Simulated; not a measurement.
**Elastic response of Na3P6N11 (P2_13) (80 atoms)**

Aim: relax Na3P6N11 (P2_13) (80 atoms), then change its volume and shape to read moduli from the stress.

Main program and level: unnamed code; Kohn-Sham DFT, PBE, PAW (set soft_2), plane waves.

## 1. The structure

The cell holds 80 atoms: 12 Na, 24 P and 44 N. Cell: a = 10.112 Å, b = 10.112 Å, c = 10.112 Å, α = 90.0°, β = 90.0°, γ = 90.0°. It derives from Na3P6N11 (P2_13), repeated 1×1×1. Na3P6N11, space group P2_13, structure from the Crystallography Open Database, 1 x 1 x 1 conventional cells; every coordinate displaced by a Gaussian of 0.02 Å.

Structure file:

```
Na P N
1.0
    10.11200    0.00000    0.00000
     0.00000   10.11200    0.00000
     0.00000    0.00000   10.11200
Na P N
12 24 44
Direct
  0.50674 0.50230 0.50374
  0.99520 0.49863 0.00297
  0.49811 0.99962 0.99521
  0.00493 0.99460 0.49351
  0.21458 0.21660 0.21178
  0.28680 0.78303 0.71769
  0.78769 0.71906 0.28648
  0.71395 0.28880 0.79032
  0.86512 0.86678 0.86549
  0.63753 0.13198 0.36634
  0.13476 0.36436 0.63332
  0.36603 0.63354 0.13359
  0.32441 0.06431 0.51192
  0.17190 0.93564 0.00987
  0.67423 0.55957 0.98798
  0.82418 0.44070 0.48959
  0.50934 0.32435 0.06150
  0.01160 0.17692 0.93687
  0.99043 0.67396 0.55916
  0.48992 0.82568 0.43765
  0.06333 0.50705 0.32830
  0.94097 0.00590 0.17499
  0.56289 0.98863 0.67602
  0.44275 0.49177 0.82691
  0.18825 0.07642 0.76955
  0.31259 0.92692 0.27067
  0.81448 0.56948 0.72798
  0.68694 0.42748 0.22848
  0.77012 0.18691 0.07246
  0.26755 0.31515 0.92898
  0.73071 0.81086 0.57252
  0.22797 0.68879 0.42566
  0.07118 0.77120 0.19267
  0.92471 0.26849 0.31460
  0.57008 0.72990 0.81656
  0.42958 0.22783 0.68492
  0.03480 0.03640 0.03685
  0.46465 0.96459 0.53407
  0.96924 0.53527 0.46737
  0.53596 0.46559 0.96637
  0.03780 0.11242 0.78943
  0.46229 0.88364 0.28549
  0.96201 0.61126 0.71555
  0.53706 0.38946 0.21393
  0.78706 0.03803 0.11269
  0.28484 0.46131 0.88929
  0.71569 0.96443 0.60936
  0.21431 0.53367 0.38725
  0.11082 0.78304 0.04016
  0.89039 0.28224 0.46035
  0.61443 0.71540 0.96255
  0.38974 0.21773 0.53389
  0.27445 0.03991 0.36745
  0.23017 0.96033 0.86849
  0.72450 0.53647 0.13153
  0.77276 0.46425 0.63507
  0.36724 0.27339 0.04090
  0.86625 0.22611 0.96204
  0.13574 0.72631 0.53667
  0.63187 0.77593 0.45795
  0.03687 0.36765 0.27347
  0.96195 0.86871 0.22729
  0.53946 0.13537 0.72712
  0.46063 0.63252 0.77317
  0.70743 0.70456 0.70673
  0.79853 0.29737 0.20381
  0.29777 0.20403 0.79080
  0.20693 0.79798 0.29606
  0.20196 0.03253 0.62214
  0.29442 0.96669 0.12061
  0.79905 0.53007 0.88068
  0.70098 0.46763 0.38248
  0.62465 0.19778 0.03465
  0.12417 0.29638 0.96538
  0.87836 0.79422 0.53433
  0.37719 0.70072 0.46774
  0.03509 0.62126 0.20183
  0.96673 0.12093 0.29705
  0.53403 0.88386 0.79536
  0.46773 0.38042 0.70476
```

Limits known from the start: Sampling is at Γ alone.

## 2. Single point at the start

The forces at the start show how far the geometry lies from a minimum of this functional.

File input.yaml:

```yaml
crystal:
  lattice:
    - [10.112, 0.0, 0.0]
    - [0.0, 10.112, 0.0]
    - [0.0, 0.0, 10.112]
  atoms:
    - { symbol: Na, position: [0.50674, 0.5023, 0.50374] }
    - { symbol: Na, position: [0.9952, 0.49863, 0.00297] }
    - { symbol: Na, position: [0.49811, 0.99962, 0.99521] }
    - { symbol: Na, position: [0.00493, 0.9946, 0.49351] }
    - { symbol: Na, position: [0.21458, 0.2166, 0.21178] }
    - { symbol: Na, position: [0.2868, 0.78303, 0.71769] }
    - { symbol: Na, position: [0.78769, 0.71906, 0.28648] }
    - { symbol: Na, position: [0.71395, 0.2888, 0.79032] }
    - { symbol: Na, position: [0.86512, 0.86678, 0.86549] }
    - { symbol: Na, position: [0.63753, 0.13198, 0.36634] }
    - { symbol: Na, position: [0.13476, 0.36436, 0.63332] }
    - { symbol: Na, position: [0.36603, 0.63354, 0.13359] }
    - { symbol: P, position: [0.32441, 0.06431, 0.51192] }
    - { symbol: P, position: [0.1719, 0.93564, 0.00987] }
    - { symbol: P, position: [0.67423, 0.55957, 0.98798] }
    - { symbol: P, position: [0.82418, 0.4407, 0.48959] }
    - { symbol: P, position: [0.50934, 0.32435, 0.0615] }
    - { symbol: P, position: [0.0116, 0.17692, 0.93687] }
    - { symbol: P, position: [0.99043, 0.67396, 0.55916] }
    - { symbol: P, position: [0.48992, 0.82568, 0.43765] }
    - { symbol: P, position: [0.06333, 0.50705, 0.3283] }
    - { symbol: P, position: [0.94097, 0.0059, 0.17499] }
    - { symbol: P, position: [0.56289, 0.98863, 0.67602] }
    - { symbol: P, position: [0.44275, 0.49177, 0.82691] }
    - { symbol: P, position: [0.18825, 0.07642, 0.76955] }
    - { symbol: P, position: [0.31259, 0.92692, 0.27067] }
    - { symbol: P, position: [0.81448, 0.56948, 0.72798] }
    - { symbol: P, position: [0.68694, 0.42748, 0.22848] }
    - { symbol: P, position: [0.77012, 0.18691, 0.07246] }
    - { symbol: P, position: [0.26755, 0.31515, 0.92898] }
    - { symbol: P, position: [0.73071, 0.81086, 0.57252] }
    - { symbol: P, position: [0.22797, 0.68879, 0.42566] }
    - { symbol: P, position: [0.07118, 0.7712, 0.19267] }
    - { symbol: P, position: [0.92471, 0.26849, 0.3146] }
    - { symbol: P, position: [0.57008, 0.7299, 0.81656] }
    - { symbol: P, position: [0.42958, 0.22783, 0.68492] }
    - { symbol: "N", position: [0.0348, 0.0364, 0.03685] }
    - { symbol: "N", position: [0.46465, 0.96459, 0.53407] }
    - { symbol: "N", position: [0.96924, 0.53527, 0.46737] }
    - { symbol: "N", position: [0.53596, 0.46559, 0.96637] }
    - { symbol: "N", position: [0.0378, 0.11242, 0.78943] }
    - { symbol: "N", position: [0.46229, 0.88364, 0.28549] }
    - { symbol: "N", position: [0.96201, 0.61126, 0.71555] }
    - { symbol: "N", position: [0.53706, 0.38946, 0.21393] }
    - { symbol: "N", position: [0.78706, 0.03803, 0.11269] }
    - { symbol: "N", position: [0.28484, 0.46131, 0.88929] }
    - { symbol: "N", position: [0.71569, 0.96443, 0.60936] }
    - { symbol: "N", position: [0.21431, 0.53367, 0.38725] }
    - { symbol: "N", position: [0.11082, 0.78304, 0.04016] }
    - { symbol: "N", position: [0.89039, 0.28224, 0.46035] }
    - { symbol: "N", position: [0.61443, 0.7154, 0.96255] }
    - { symbol: "N", position: [0.38974, 0.21773, 0.53389] }
    - { symbol: "N", position: [0.27445, 0.03991, 0.36745] }
    - { symbol: "N", position: [0.23017, 0.96033, 0.86849] }
    - { symbol: "N", position: [0.7245, 0.53647, 0.13153] }
    - { symbol: "N", position: [0.77276, 0.46425, 0.63507] }
    - { symbol: "N", position: [0.36724, 0.27339, 0.0409] }
    - { symbol: "N", position: [0.86625, 0.22611, 0.96204] }
    - { symbol: "N", position: [0.13574, 0.72631, 0.53667] }
    - { symbol: "N", position: [0.63187, 0.77593, 0.45795] }
    - { symbol: "N", position: [0.03687, 0.36765, 0.27347] }
    - { symbol: "N", position: [0.96195, 0.86871, 0.22729] }
    - { symbol: "N", position: [0.53946, 0.13537, 0.72712] }
    - { symbol: "N", position: [0.46063, 0.63252, 0.77317] }
    - { symbol: "N", position: [0.70743, 0.70456, 0.70673] }
    - { symbol: "N", position: [0.79853, 0.29737, 0.20381] }
    - { symbol: "N", position: [0.29777, 0.20403, 0.7908] }
    - { symbol: "N", position: [0.20693, 0.79798, 0.29606] }
    - { symbol: "N", position: [0.20196, 0.03253, 0.62214] }
    - { symbol: "N", position: [0.29442, 0.96669, 0.12061] }
    - { symbol: "N", position: [0.79905, 0.53007, 0.88068] }
    - { symbol: "N", position: [0.70098, 0.46763, 0.38248] }
    - { symbol: "N", position: [0.62465, 0.19778, 0.03465] }
    - { symbol: "N", position: [0.12417, 0.29638, 0.96538] }
    - { symbol: "N", position: [0.87836, 0.79422, 0.53433] }
    - { symbol: "N", position: [0.37719, 0.70072, 0.46774] }
    - { symbol: "N", position: [0.03509, 0.62126, 0.20183] }
    - { symbol: "N", position: [0.96673, 0.12093, 0.29705] }
    - { symbol: "N", position: [0.53403, 0.88386, 0.79536] }
    - { symbol: "N", position: [0.46773, 0.38042, 0.70476] }
kpoints:
  mp_grid: { grid: [1, 1, 1] }
hamiltonian:
  xc: pbe
scf:
  occupations: { method: gaussian, width: 0.025 }
output:
  forces: true
```

Command:

```bash
$ dft run input.yaml --threads 4 --pin off --max-ram 8192MiB --backend cpu --events-out ev --progress --plain --runs-dir out
```

What it wrote:

```text
[...]
Pseudopotentials: kind: paw
Pseudopotential: Na, paw, valence charge 9, recommended cutoff 420 eV (normal), Na.paw
Pseudopotential: P, paw, valence charge 5, recommended cutoff 420 eV (normal), P.paw
Pseudopotential: N, paw, valence charge 5, recommended cutoff 420 eV (normal), N.paw
[... 5 lines on functional and potentials left out ...]
Crystal: 80 atoms, lattice volume = 1033.978 Å³
Basis set: ecut = 420 eV, 20197 PW (Γ), exchange–correlation on 144×144×144 points (8 copies of the dense FFT grid, shifted against one another)
Bands: 304, of which v1, the nominal top of the filled ones, is band 224 counted from 1 (223 counted from 0)
Symmetry: 1 space group operations
Space group: P1 (ITA 1), of the structure as read, at distance tolerance 1.0e-4 Å
k-points: 1
[... 7 lines on functional and potentials left out ...]
Initial density: superposition of atomic densities (neutral atoms: chi_scale 0, normalization atom), corrected by the library's trained network
Initial wavefunctions: pseudopotential atomic-orbital guess
[...]
SCF iter   1: F=—  HF=-52903.118039 eV  |F-HF|=—  |Δ(HF+E_count)|=         —  Δρ=4.69e-3  dr2=4.91e-1  ethr=1.77e-3  ⟨swp⟩=8.0  Hψ=1525  notcnv=0  defer=62
preconditioner: auto → Resta (q_TF=auto, 2.373 Å⁻¹)  ε∞=3.0  [insulator: Δε(μ)=3.612 eV  Ē_g=16.823 eV  σ=0.025 eV  W_gap=1.00  n_scr=250 (ndim 8)  ℏωp=23.8 eV  f_vac=0.145  D(μ)=0.00/eV (n_scr^D=0)  ε∞_Penn≈3.0]
SCF iter   2: F=—  HF=-52903.028437 eV  |F-HF|=—  |Δ(HF+E_count)|=   8.96e-2  Δρ=2.39e-3  dr2=6.97e-2  ethr=1.10e-4  ⟨swp⟩=3.0  Hψ=448  notcnv=0  defer=73
SCF iter   3: F=—  HF=-52903.021088 eV  |F-HF|=—  |Δ(HF+E_count)|=   7.35e-3  Δρ=1.02e-3  dr2=1.87e-2  ethr=1.56e-5  ⟨swp⟩=3.0  Hψ=396  notcnv=0  defer=29
automatic band count: iteration 3 solves 260 bands in place of 304: the levels show a gap, and the empty bands left out lie too high to hold charge; the band table lists the bands solved (type scf.n_extra_bands for more)
SCF iter   4: F=—  HF=-52903.020084 eV  |F-HF|=—  |Δ(HF+E_count)|=   1.00e-3  Δρ=3.45e-4  dr2=2.10e-3  ethr=4.17e-6  ⟨swp⟩=3.0  Hψ=349  notcnv=0  defer=29
SCF iter   5: F=—  HF=-52903.020651 eV  |F-HF|=—  |Δ(HF+E_count)|=   5.67e-4  Δρ=1.53e-4  dr2=2.86e-4  ethr=4.68e-7  ⟨swp⟩=2.0  Hψ=420  notcnv=0  defer=29
[...]
SCF iter   9: F=—  HF=-52903.021739 eV  |F-HF|=—  |Δ(HF+E_count)|=   4.59e-7  Δρ=3.88e-6  dr2=1.74e-7  ethr=2.23e-11  ⟨swp⟩=6.0  Hψ=1032  notcnv=0
SCF iter  10: F=-52903.021739 eV  HF=-52903.021739 eV  |F-HF|=3.38e-9  |Δ(HF+E_count)|=   1.12e-8  Δρ=1.26e-6  dr2=1.90e-8  ethr=2.23e-11  ⟨swp⟩=5.0  Hψ=897  notcnv=0
SCF 1 converged in 10 iterations: F = -52903.021739 eV  dr2 = 1.90e-8
[...]
SCF converged after 10 iterations
Free energy (F): -52903.021739 eV
Harris-Foulkes:  -52903.021739 eV  (|F-HF|=3.38e-9)
Internal energy: -52903.021739 eV  (E = F + TS)
E sigma→0 (E₀):  -52903.021739 eV
Fermi energy:    7.388274 eV
--- Per-component energies (eV) ---
[...]
Σ components = -52903.021739   (vs F -52903.021739, Δ=0.00e0)
--- Forces (eV/Å), atoms counted from 1 ---
  atom   1  Na    -0.31706019    -0.00032320    -0.02280597
  atom   2  Na     0.18839971     0.08301424     0.01643142
  atom   3  Na    -0.04889288     0.02729273     0.23768972
  atom   4  Na    -0.07667315     0.11244188     0.09990464
[...]
atom  80  N      0.66351674     2.25550876     1.93813468
  max |Σ_I F_I| component: 4.60e-5 eV/Å
```

Elapsed: 5.8 s, on 4 threads of AMD EPYC 9R14 (Zen 4), shared host; peak memory 1.3 GiB; 21 s of CPU time.

Reading the cycles: dr2 is the Hartree energy of the density residual (eV), the measure of convergence; HF is the Harris–Foulkes estimate of the energy, which meets the free energy F at convergence.

The r.m.s. force at the start is 2.1 eV/Å.

(Continued in part 2 of 4.)

[Logs are printed without paths, hosts, clocks, repeated set-up lines and the standing remarks that a program may print on its own settings, such as how far it seeks lower states.]

[Hosts, paths, dates, database ids (printed as entryN), source tags and the programs' standing remarks are cut or masked in the printed files.]
